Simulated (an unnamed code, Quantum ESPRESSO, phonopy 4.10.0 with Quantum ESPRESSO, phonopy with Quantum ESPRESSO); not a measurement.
# TlI (Pm-3m): converging finite-displacement phonons

Wanted: convergence of finite-displacement phonons of TlI (Pm-3m).

Calculated with Quantum ESPRESSO 7.5; DFT LDA, plane waves, GBRV ultrasoft pseudopotentials (first level).

The database entry behind the starting cell differs from later determinations by our own check (0.1 to 0.3 % short, probably kX units), so it need not match the best structure at ambient conditions.

### 1. The structure

The structure is cubic, space group Pm-3m (No. 221). Conventional cell: a = 4.198 Å, b = 4.198 Å, c = 4.198 Å, α = 90.00°, β = 90.00°, γ = 90.00°. Tl has 8 I at 3.64 Å nearest. Nearest to I lie 8 Tl at 3.64 Å. Farther neighbours and most contacts between anions are not listed.

### 2. A first look

A cheap run with smearing and empty bands tells whether the crystal has a gap, which sets the smearing width and the k meshes later on.

This step: DFT LDA, scalar-relativistic, plane waves, PAW (unnamed code).

The input, input.yaml:

```yaml
crystal:
  lattice:
    - [4.198, 0.0, 0.0]
    - [0.0, 4.198, 0.0]
    - [0.0, 0.0, 4.198]
  atoms:
    - { symbol: Tl, position: [0.0, 0.0, 0.0] }
    - { symbol: I, position: [0.5, 0.5, 0.5] }
kpoints:
  mp_grid: { grid: [4, 4, 4] }
hamiltonian:
  xc: lda
scf:
  occupations: { method: gaussian, width: 0.1 }
output:
  forces: true
  stress: true
  eigenvalues: true
```

On the command line:

```
> dft run input.yaml --threads 2 --pin off --max-ram 5120MiB --backend cpu --events-out ev --progress --plain --runs-dir out
```

Numbers of over 12 decimals in the logs are rounded to 6 here.

Log:

```text
Engine: dft, x86_64-unknown-linux-gnu
Pseudopotentials: kind: paw
Pseudopotential: Tl, paw, valence charge 13, recommended cutoff 420 eV (normal), Tl.paw
Pseudopotential: I, paw, valence charge 17, recommended cutoff 420 eV (normal), I.paw
Functional definition: SPW92
  exchange = slater_x
  correlation = pw_c
Crystal: 2 atoms, lattice volume = 73.982 Å³
Basis set: ecut = 420 eV, 1419 PW (Γ)
Bands: 19, of which v1, the nominal top of the filled ones, is band 15 counted from 1 (14 counted from 0)
Symmetry: 48 space group operations
Space group: Pm-3m (ITA 221), of the structure as read, at distance tolerance 4.2e-5 Å
k-points: 10 of 64
Non-local potential: Tl, projectors of the file, l = 0: 2, l = 1: 2, l = 2: 2, l = 3: 1
Non-local potential: I, projectors of the file, l = 0: 2, l = 1: 2, l = 2: 2, l = 3: 2
PAW form: soft (Blöchl's): semilocal exchange-correlation on the pseudo side does not see the compensation charge
[...]
E_ewald      = -2836.603149
  E_core_change = 0.639654  (= ΣΔE_core)
  E_smearing   = -0.000000  (= −TS)
  E_closure    = 0.000000  (closes the sum)
  Σ components = -18503.444147   (vs F -18503.444147, Δ=0.00e0)
--- Forces (eV/Å), atoms counted from 1 ---
  atom   1  Tl     0.00000000    -0.00000000     0.00000000
  atom   2  I      0.00000000    -0.00000000     0.00000000
  max |Σ_I F_I| component: 6.11e-29 eV/Å
--- Stress (GPa, compression-positive) ---
       -1.969082       0.000000       0.000000
        0.000000      -1.969082       0.000000
        0.000000       0.000000      -1.969082
  P = ⅓ Tr σ = -1.9691 GPa (-19.691 kbar)
--- Band table (eV; the first three rows and the last of 10) ---
  k-point 0: bands = [... 11 lower, 1.2716, 4.9206, 4.9206, 4.9206, 11.6036, 11.6036, 12.2400, 12.2400]
  k-point 1: bands = [... 11 lower, 0.7364, 5.1123, 5.2072, 5.2072, 9.5424, 11.3489, 11.3489, 11.9605]
  k-point 2: bands = [... 11 lower, 0.1945, 5.5525, 5.5525, 5.8160, 7.6191, 10.4882, 10.4882, 12.5649]
  k-point 9: bands = [... 11 lower, 2.3334, 4.1399, 4.1399, 4.1399, 7.3753, 7.3753, 7.3753, 18.4659]
[key lines of the parts left out:]
SCF converged after 6 iterations
Free energy (F): -18503.444147 eV
Fermi energy:    6.595646 eV
```

Elapsed: 1.5 s, on 2 threads of Intel Xeon Platinum 8488C (Sapphire Rapids), shared host; peak memory 0.33 GiB.

Worked out from the results:

| Property | Result |
| --- | --- |
| pressure | -1.969 GPa |
| gap on the k-mesh | 1.559 eV |
| volume per atom | 36.99 Å³ |

A gap of 1.6 eV opens on this mesh, so the crystal is taken as an insulator; the start stands at -2.0 GPa.

### 3. The level's own cell, Quantum ESPRESSO LDA

A level has its own equilibrium cell, which is sought here. Plane waves with GBRV ultrasoft potentials: the basis doesn't move with the atoms and converges with the cutoff.

This step: DFT LDA, plane waves, GBRV ultrasoft pseudopotentials (Quantum ESPRESSO 7.5).

The input, relax.py:

```python
import os
import numpy as np
from ase.io import read, write
from ase.calculators.espresso import Espresso, EspressoProfile
from ase.constraints import FixSymmetry
from ase.optimize import BFGS
from ase.filters import FrechetCellFilter

def calculator(label):
    return Espresso(profile=EspressoProfile(command='mpirun -n 2 pw.x -nk 2', pseudo_dir=os.path.abspath('pseudo')), directory=label,
                    pseudopotentials={'Tl': 'Tl.upf', 'I': 'I.upf'}, kpts=(6, 6, 6),
                    input_data=dict(ecutwfc=54.0, ecutrho=324.0, occupations='smearing', smearing='gaussian', degauss=0.002, conv_thr=1e-10,
                                    mixing_beta=0.7, electron_maxstep=200, tprnfor=True, tstress=True))

atoms = read('POSCAR')
atoms.set_constraint(FixSymmetry(atoms, symprec=1e-3))
atoms.calc = calculator('relax')
opt = BFGS(FrechetCellFilter(atoms), trajectory='relax.traj')
if not opt.run(fmax=0.002, steps=80):
    raise RuntimeError('relaxation not converged')
print('cell', atoms.cell.cellpar().round(4), 'volume per atom', round(atoms.get_volume() / len(atoms), 4))
```

The input, POSCAR:

```
Tl I 
 1.0000000000000000
     4.1980000000000004    0.0000000000000000    0.0000000000000000
     0.0000000000000000    4.1980000000000004    0.0000000000000000
     0.0000000000000000    0.0000000000000000    4.1980000000000004
 Tl  I  
   1   1
Direct
  0.0000000000000000  0.0000000000000000  0.0000000000000000
  0.5000000000000000  0.5000000000000000  0.5000000000000000
```

On the command line:

```
> python relax.py
```

Log:

```text
[clock times left out]
Step          Energy          fmax
BFGS:    0    -2852.238485        0.533094
BFGS:    1    -2852.249307        0.483085
BFGS:    2    -2852.286391        0.112521
BFGS:    3    -2852.289896        0.017470
BFGS:    4    -2852.289782        0.000245
cell [ 4.0553  4.0553  4.0553 90.     90.     90.    ] volume per atom 33.3464
```

Step by step:

| step | energy less that of the first step (eV) | volume (Å³) |
| --- | --- | --- |
| 1 | 0.0000 | 73.98 |
| 2 | -0.0108 | 73.14 |
| 3 | -0.0479 | 65.50 |
| 4 | -0.0514 | 66.88 |
| 5 | -0.0513 | 66.69 |

| conventional cell, symmetrised | before | after | change |
| --- | --- | --- | --- |
| a (Å) | 4.198 | 4.055 | -3.4 % |
| b (Å) | 4.198 | 4.055 | -3.4 % |
| c (Å) | 4.198 | 4.055 | -3.4 % |
| volume (Å³/atom) | 36.99 | 33.35 | -9.9 % |

Final coordinates:

```
Tl I
1.0
     4.05533    0.00000    0.00000
     0.00000    4.05533    0.00000
     0.00000    0.00000    4.05533
Tl I
1 1
Direct
  0.00000 0.00000 0.00000
  0.50000 0.50000 0.50000
```

Numbers from this step:

| Item | Value |
| --- | --- |
| volume per atom | 33.35 Å³ |

The cutoff is raised for this step, since the stress converges more slowly than the forces and a low one would shrink the cell.

### 4. Forces on displaced atoms, shift 0.02 Å

At the zone centre all cells move alike, so single atoms of the unit cell are moved, by 0.02 Å along the few directions that symmetry leaves unlike.

The input, forces.py:

```python
import os
import numpy as np
from ase.io import read, write
from ase.calculators.espresso import Espresso, EspressoProfile
from glob import glob

def calculator(label):
    return Espresso(profile=EspressoProfile(command='mpirun -n 2 pw.x -nk 2', pseudo_dir=os.path.abspath('pseudo')), directory=label,
                    pseudopotentials={'Tl': 'Tl.upf', 'I': 'I.upf'}, kpts=(6, 6, 6),
                    input_data=dict(ecutwfc=40.0, ecutrho=240.0, occupations='smearing', smearing='gaussian', degauss=0.002, conv_thr=1e-10,
                                    mixing_beta=0.7, electron_maxstep=200, tprnfor=True, tstress=False))

forces = []
for name in sorted(glob('POSCAR-*')):
    atoms = read(name, format='vasp')
    atoms.calc = calculator(name.replace('POSCAR', 'disp'))
    forces.append(atoms.get_forces())
    print(name, 'energy', round(atoms.get_potential_energy(), 6), 'eV  largest force', round(float(abs(forces[-1]).max()), 5), 'eV/A', flush=True)
np.save('forces.npy', np.array(forces))
```

The input, POSCAR:

```
Tl I 
 1.0000000000000000
     4.0553295000000009    0.0000000000000000    0.0000000000000000
     0.0000000000000000    4.0553295000000009    0.0000000000000000
     0.0000000000000000    0.0000000000000000    4.0553295000000009
 Tl  I  
   1   1
Direct
  0.0000000000000000  0.0000000000000000  0.0000000000000000
  0.5000000000000000  0.5000000000000000  0.5000000000000000
```

The input, displace.py:

```python
import phonopy
from phonopy.interface.calculator import read_crystal_structure, write_supercells_with_displacements

cell, info = read_crystal_structure('POSCAR', interface_mode='vasp')
ph = phonopy.Phonopy(cell, supercell_matrix=[1, 1, 1], primitive_matrix='P')
ph.generate_displacements(distance=0.02)
write_supercells_with_displacements('vasp', ph.supercell, ph.supercells_with_displacements)
ph.save('phonopy_disp.yaml')
print(len(ph.supercells_with_displacements), 'displaced supercells of', len(ph.supercell), 'atoms')
```

On the command line:

```
> python displace.py
> python forces.py
```

Log:

```text
POSCAR-001 energy -2852.255302 eV  largest force 0.00855 eV/A
POSCAR-002 energy -2852.255272 eV  largest force 0.00855 eV/A
```

Hardware: 2 MPI ranks.

The largest force component is 0.0086 eV/Å. The forces are taken at 40 Ry, well under the cutoff of the relaxation, so they carry a larger basis error.

### 5. Force constants by phonopy, shift 0.02 Å

Forces over shifts give the constants, symmetry fills in the rest, and the drift of the forces is removed so that the acoustic modes vanish at Γ.

The input, phonons.py:

```python
import numpy as np
import phonopy

ph = phonopy.load('phonopy_disp.yaml', produce_fc=False, is_nac=False)
f = np.load('forces.npy')
ph.forces = f - f.mean(axis=1, keepdims=True)
ph.produce_force_constants()
ph.symmetrize_force_constants()
ph.run_qpoints([[0, 0, 0]])
print('THz', np.round(ph.qpoints.frequencies[0], 3))
ph.set_irreps([0, 0, 0], degeneracy_tolerance=0.05)
ph.show_irreps()
```

On the command line:

```
> python phonons.py
```

Log:

```text
THz [-0.     0.     0.     1.155  1.155  1.155]

-------------------------------
  Irreducible representations
-------------------------------
q-point: [0. 0. 0.]
Point group: m-3m
Point group at q-point: m-3m

Original rotation matrices:

     1         2         3         4         5         6
 --------  --------  --------  --------  --------  --------
  1  0  0  -1  0  0   0 -1  0   0  1  0  -1  0  0   1  0  0
  0  1  0   0 -1  0   1  0  0  -1  0  0   0 -1  0   0  1  0
  0  0  1   0  0 -1   0  0  1   0  0 -1   0  0  1   0  0 -1

     7         8         9        10        11        12
 --------  --------  --------  --------  --------  --------
  0  1  0   0 -1  0   1  0  0  -1  0  0   0 -1  0   0  1  0
 -1  0  0   1  0  0   0 -1  0   0  1  0  -1  0  0   1  0  0
  0  0  1   0  0 -1   0  0 -1   0  0  1   0  0 -1   0  0  1

    13        14        15        16        17        18
 --------  --------  --------  --------  --------  --------
 -1  0  0   1  0  0   0  1  0   0 -1  0   0  0  1   0  0 -1
  0  1  0   0 -1  0   1  0  0  -1  0  0   1  0  0  -1  0  0
  0  0 -1   0  0  1   0  0 -1   0  0  1   0  1  0   0 -1  0

    19        20        21        22        23        24
 --------  --------  --------  --------  --------  --------
  0  0  1   0  0 -1   0  0  1   0  0 -1   0  0  1   0  0 -1
  0 -1  0   0  1  0  -1  0  0   1  0  0   0  1  0   0 -1  0
  1  0  0  -1  0  0   0 -1  0   0  1  0  -1  0  0   1  0  0

    25        26        27        28        29        30
 --------  --------  --------  --------  --------  --------
  0  0 -1   0  0  1   0  0 -1   0  0  1   0  0 -1   0  0  1
  1  0  0  -1  0  0   0 -1  0   0  1  0  -1  0  0   1  0  0
  0 -1  0   0  1  0  -1  0  0   1  0  0   0  1  0   0 -1  0

    31        32        33        34        35        36
 --------  --------  --------  --------  --------  --------
  0  0 -1   0  0  1   0  1  0   0 -1  0   1  0  0  -1  0  0
[...]
37        38        39        40        41        42
 --------  --------  --------  --------  --------  --------
[...]
43        44        45        46        47        48
 --------  --------  --------  --------  --------  --------
[...]
Transformation matrix:

 1.000  0.000  0.000
 0.000  1.000  0.000
 0.000  0.000  1.000

Rotation matrices after transformation matrix:

     E         i        C4        S4       C4^2       sgh
 --------  --------  --------  --------  --------  --------
[...]
C4        S4       C4^2       sgh       C2        sgd
 --------  --------  --------  --------  --------  --------
[...]
C4^2       sgh       C2        sgd       C3        S6
 --------  --------  --------  --------  --------  --------
[...]
C2        sgd       C3        S6        C4        S4
 --------  --------  --------  --------  --------  --------
[...]
C3        S6        C2        sgd       C3        S6
 --------  --------  --------  --------  --------  --------
[...]
C4        S4        C3        S6        C4        S4
 --------  --------  --------  --------  --------  --------
[...]
0  1  0   0 -1  0   0  0  1   0  0 -1   0  0  1   0  0 -1
  1  0  0  -1  0  0   1  0  0  -1  0  0   0 -1  0   0  1  0

    C3        S6        C2        sgd       C3        S6
 --------  --------  --------  --------  --------  --------
  0 -1  0   0  1  0  -1  0  0   1  0  0   0 -1  0   0  1  0
  0  0  1   0  0 -1   0  0  1   0  0 -1   0  0 -1   0  0  1
 -1  0  0   1  0  0   0  1  0   0 -1  0   1  0  0  -1  0  0

    C2        sgd       C3        S6        C4        S4
 --------  --------  --------  --------  --------  --------
 -1  0  0   1  0  0   0  1  0   0 -1  0   1  0  0  -1  0  0
  0  0 -1   0  0  1   0  0 -1   0  0  1   0  0 -1   0  0  1
  0 -1  0   0  1  0  -1  0  0   1  0  0   0  1  0   0 -1  0

Character table:

  1 (  -0.000): T1u
    ( 3,   0.0) ( 3, 180.0) ( 1,   0.0) ( 1, 180.0) ( 1, 180.0) ( 1,   0.0)
    ( 1,   0.0) ( 1, 180.0) ( 1, 180.0) ( 1,   0.0) ( 1, 180.0) ( 1,   0.0)
    ( 1, 180.0) ( 1,   0.0) ( 1, 180.0) ( 1,   0.0) ( 0,   0.0) ( 0,   0.0)
    ( 1, 180.0) ( 1,   0.0) ( 0,   0.0) ( 0,   0.0) ( 1,   0.0) ( 1, 180.0)
    ( 0,   0.0) ( 0,   0.0) ( 1, 180.0) ( 1,   0.0) ( 0,   0.0) ( 0,   0.0)
    ( 1,   0.0) ( 1, 180.0) ( 0,   0.0) ( 0,   0.0) ( 1,   0.0) ( 1, 180.0)
    ( 0,   0.0) ( 0,   0.0) ( 1, 180.0) ( 1,   0.0) ( 0,   0.0) ( 0,   0.0)
    ( 1, 180.0) ( 1,   0.0) ( 0,   0.0) ( 0,   0.0) ( 1,   0.0) ( 1, 180.0)

  4 (   1.155): T1u
    ( 3,   0.0) ( 3, 180.0) ( 1,   0.0) ( 1, 180.0) ( 1, 180.0) ( 1,   0.0)
    ( 1,   0.0) ( 1, 180.0) ( 1, 180.0) ( 1,   0.0) ( 1, 180.0) ( 1,   0.0)
    ( 1, 180.0) ( 1,   0.0) ( 1, 180.0) ( 1,   0.0) ( 0,   0.0) ( 0,   0.0)
    ( 1, 180.0) ( 1,   0.0) ( 0,   0.0) ( 0,   0.0) ( 1,   0.0) ( 1, 180.0)
    ( 0,   0.0) ( 0,   0.0) ( 1, 180.0) ( 1,   0.0) ( 0,   0.0) ( 0,   0.0)
    ( 1,   0.0) ( 1, 180.0) ( 0,   0.0) ( 0,   0.0) ( 1,   0.0) ( 1, 180.0)
    ( 0,   0.0) ( 0,   0.0) ( 1, 180.0) ( 1,   0.0) ( 0,   0.0) ( 0,   0.0)
    ( 1, 180.0) ( 1,   0.0) ( 0,   0.0) ( 0,   0.0) ( 1,   0.0) ( 1, 180.0)
```

Worked out from the results:

```yaml
highest_optical_zone_centre_mode_no_lo_to_term: 38.53 cm⁻¹
lowest_optical_zone_centre_mode: 38.53 cm⁻¹
```

No LO-TO term; unit eigenvectors of the mass-weighted matrix. Modes at Γ, with each element's share of the kinetic energy:

| mode | frequency (cm⁻¹) | symmetry | Tl % | I % |
| --- | --- | --- | --- | --- |
| 1 | 0.0 | T1u | 62 | 38 |
| 2 | 0.0 | T1u | 62 | 38 |
| 3 | 0.0 | T1u | 62 | 38 |
| 4 | 38.5 | T1u | 38 | 62 |
| 5 | 38.5 | T1u | 38 | 62 |
| 6 | 38.5 | T1u | 38 | 62 |

Displacements in mode 4 (38.5 cm⁻¹), the largest set to 1:
```
Tl1  0.00 -0.34 -0.62
I2   0.00  0.55  1.00
```

The lowest optical mode at Γ lies at 39 cm⁻¹.

### 6. Displaced cells, shift 0.001 Å

A small shift can drown in the noise of the forces and a large one picks up anharmonic terms, so the shift is scanned.

forces.py is that of step 4.

POSCAR is that of step 4.

displace.py, as its differences from that of step 4:

```diff
@@ -5,3 +5,3 @@
 ph = phonopy.Phonopy(cell, supercell_matrix=[1, 1, 1], primitive_matrix='P')
-ph.generate_displacements(distance=0.02)
+ph.generate_displacements(distance=0.001)
 write_supercells_with_displacements('vasp', ph.supercell, ph.supercells_with_displacements)
```

On the command line:

```
> python displace.py
> python forces.py
```

Log:

```text
POSCAR-001 energy -2852.25535 eV  largest force 0.00041 eV/A
POSCAR-002 energy -2852.25535 eV  largest force 0.00042 eV/A
```

The largest force component is 4.2e-4 eV/Å; forces this small want a tight SCF.

### 7. From forces to phonons, shift 0.001 Å

phonons.py is that of step 5.

On the command line:

```
> python phonons.py
```

Log:

```text
THz [-0.   -0.   -0.    1.14  1.14  1.14]

-------------------------------
  Irreducible representations
-------------------------------
q-point: [0. 0. 0.]
Point group: m-3m
Point group at q-point: m-3m

Original rotation matrices:

     1         2         3         4         5         6
 --------  --------  --------  --------  --------  --------
  1  0  0  -1  0  0   0 -1  0   0  1  0  -1  0  0   1  0  0
  0  1  0   0 -1  0   1  0  0  -1  0  0   0 -1  0   0  1  0
  0  0  1   0  0 -1   0  0  1   0  0 -1   0  0  1   0  0 -1

     7         8         9        10        11        12
 --------  --------  --------  --------  --------  --------
[...]
13        14        15        16        17        18
 --------  --------  --------  --------  --------  --------
[...]
37        38        39        40        41        42
[...]
43        44        45        46        47        48
[...]
Transformation matrix:

 1.000  0.000  0.000
 0.000  1.000  0.000
 0.000  0.000  1.000

Rotation matrices after transformation matrix:

[...]
C4        S4       C4^2       sgh       C2        sgd
[...]
C4^2       sgh       C2        sgd       C3        S6
[...]
C2        sgd       C3        S6        C4        S4
[...]
C3        S6        C2        sgd       C3        S6
[...]
C4        S4        C3        S6        C4        S4
[...]
C3        S6        C2        sgd       C3        S6
 --------  --------  --------  --------  --------  --------
[...]
C2        sgd       C3        S6        C4        S4
 --------  --------  --------  --------  --------  --------
[...]
0  0 -1   0  0  1   0  0 -1   0  0  1   0  0 -1   0  0  1
  0 -1  0   0  1  0  -1  0  0   1  0  0   0  1  0   0 -1  0

Character table:

  1 (  -0.000): T1u
    ( 3,   0.0) ( 3, 180.0) ( 1,   0.0) ( 1, 180.0) ( 1, 180.0) ( 1,   0.0)
    ( 1,   0.0) ( 1, 180.0) ( 1, 180.0) ( 1,   0.0) ( 1, 180.0) ( 1,   0.0)
    ( 1, 180.0) ( 1,   0.0) ( 1, 180.0) ( 1,   0.0) ( 0,   0.0) ( 0,   0.0)
[...]
4 (   1.140): T1u
[...]
( 0,   0.0) ( 0,   0.0) ( 1, 180.0) ( 1,   0.0) ( 0,   0.0) ( 0,   0.0)
    ( 1, 180.0) ( 1,   0.0) ( 0,   0.0) ( 0,   0.0) ( 1,   0.0) ( 1, 180.0)
```

The highest optical mode goes from 38.5 cm⁻¹ in the first run to 38.0 cm⁻¹ in the same cell.

### 8. The two compared: Quantum ESPRESSO LDA GBRV ultrasoft 40 (own cell), shift 0.02 A and Quantum ESPRESSO LDA GBRV ultrasoft 40, shift 0.001 A

Modes are matched by rank at each shared wavevector, so modes of unlike symmetry can be paired where their order differs.

Numbers from this step:

```yaml
root_mean_square_difference: 0.51 cm⁻¹
largest_difference: 0.51 cm⁻¹
```

Mode numbers are those of the first run; the acoustic modes at Γ are left out. Frequencies side by side, by row:

| q (reciprocal lattice) | mode | Quantum ESPRESSO LDA GBRV ultrasoft 40 (own cell), shift 0.02 A (cm⁻¹) | Quantum ESPRESSO LDA GBRV ultrasoft 40, shift 0.001 A (cm⁻¹) |
| --- | --- | --- | --- |
| 0 0 0 | 4 | 38.53 | 38.02 |
| 0 0 0 | 5 | 38.53 | 38.02 |
| 0 0 0 | 6 | 38.53 | 38.02 |

The largest difference on the solved modes is 0.51 cm⁻¹, 1.3 % of the first level's highest frequency.

### 9. Forces on displaced atoms, shift 0.005 Å

forces.py is that of step 6.

POSCAR is that of step 6.

displace.py, as its differences from that of step 6:

```diff
@@ -5,3 +5,3 @@
 ph = phonopy.Phonopy(cell, supercell_matrix=[1, 1, 1], primitive_matrix='P')
-ph.generate_displacements(distance=0.001)
+ph.generate_displacements(distance=0.005)
 write_supercells_with_displacements('vasp', ph.supercell, ph.supercells_with_displacements)
```

On the command line:

```
> python displace.py
> python forces.py
```

Log:

```text
POSCAR-001 energy -2852.255346 eV  largest force 0.00208 eV/A
POSCAR-002 energy -2852.255357 eV  largest force 0.00213 eV/A
```

Hardware: 2 MPI ranks.

The largest force component is 0.0021 eV/Å; forces this small want a tight SCF.

[end of part 1 of 2]

[Host names and launcher messages were left out of these logs when they were recorded.]

[Logs are printed without paths, hosts, clocks, repeated set-up lines and the standing remarks that a program may print on its own settings, such as how far it seeks lower states.]

[Hosts, paths, dates, database ids (printed as entryN), source tags and the programs' standing remarks are cut or masked in the printed files.]
